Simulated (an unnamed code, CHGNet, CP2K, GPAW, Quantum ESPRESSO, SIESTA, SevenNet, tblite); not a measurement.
# Which run comes nearest? Void in Rb2H4Pd (98 atoms)

The cell holds 98 atoms: 28 Rb, 56 H and 14 Pd. Its edges and angles: a = 11.654 Å, b = 11.654 Å, c = 16.990 Å, α = 90.0°, β = 90.0°, γ = 90.0°. It derives from Rb2H4Pd (P4_2/mnm (measured, COD)), repeated 2×2×2. P4_2/mnm (COD entry) Rb2H4Pd (cell 5.827, 5.827, 8.495, 90, 90, 90), 2 x 2 x 2 conventional cells, the 4 Rb, 8 H, 2 Pd nearest the centre removed; not relaxed, displaced by a Gaussian of 0.02 Å. Then every atom was moved at random, 0.02 Å r.m.s. a Cartesian component (hydrogen 0.6 of that). Nearest the centre at fractional (0.520, 0.540, 0.507): Rb44 at 3.77 Å, Rb31 at 3.90 Å, Rb68 at 3.92 Å, Rb55 at 4.05 Å, H73 at 4.66 Å, H48 at 4.73 Å, H37 at 4.81 Å, H74 at 4.91 Å.

Geometry: as built.

The reference, a calculation:

* method: Kohn-Sham DFT, PBE, PAW, plane waves (unnamed code); cutoff 420 eV, Γ point, fermi-dirac smearing of 0.05 eV; PAW set soft_2
* r.m.s. force component: 0.3625 eV/Å
* longest force: 2.057 eV/Å
* pressure: 0.07884 GPa
* SCF cycles: 18
* time: 39 s on 4 threads of Arm Neoverse V2, shared host
* CPU time: 2.5 min

Runs, in no order:
A. QE PBE, sssp-1.3.0-efficiency, 45/360 Ry: Kohn-Sham DFT, PBE, SSSP efficiency 1.3.0 pseudopotentials, plane waves
B. GPAW PBE, LCAO dzp, h 0.2 Å: Kohn-Sham DFT, PBE, PAW, atomic orbitals (dzp)
C. SIESTA PBE, TZP, shift 0.01 Ry, mesh 300 Ry: Kohn-Sham DFT, PBE, PseudoDojo 0.4.1 norm-conserving pseudopotentials (converted to PSML), numerical atomic orbitals (TZP), diagonalisation
D. SevenNet l3i5 potential: machine-learned interatomic potential SevenNet l3i5, trained on PBE(+U) plane-wave data

In doubt: a PseudoDojo file used here is known to give poor structures and forces (SIESTA), which bears on pressures, cells, forces and phonons.

Q: Order them from the smallest to the largest r.m.s. force difference.

A, C, B, D.

| run | Δ force, r.m.s. (meV/Å) | share of r.m.s. force (%) |
| --- | --- | --- |
| A. QE PBE, sssp-1.3.0-efficiency, 45/360 Ry | 5.72 | 1.58 |
| C. SIESTA PBE, TZP, shift 0.01 Ry, mesh 300 Ry | 32.4 | 8.95 |
| B. GPAW PBE, LCAO dzp, h 0.2 Å | 45.9 | 12.7 |
| D. SevenNet l3i5 potential | 165 | 45.5 |

Machine-learned potentials mimic data converged in k, so the reference's own k-point error enters their differences. The runs have no spin polarisation, so any moments at edges, vacancies or dangling bonds can't form. The electronic-structure runs sample only Γ, in a cell whose shortest periodic width is 12 Å, which is coarse for a cell with partly filled levels.

[Hosts, paths, dates, database ids (printed as entryN), source tags and the programs' standing remarks are cut or masked in the printed files.]

[This study's Quantum ESPRESSO runs used version 7.5.]
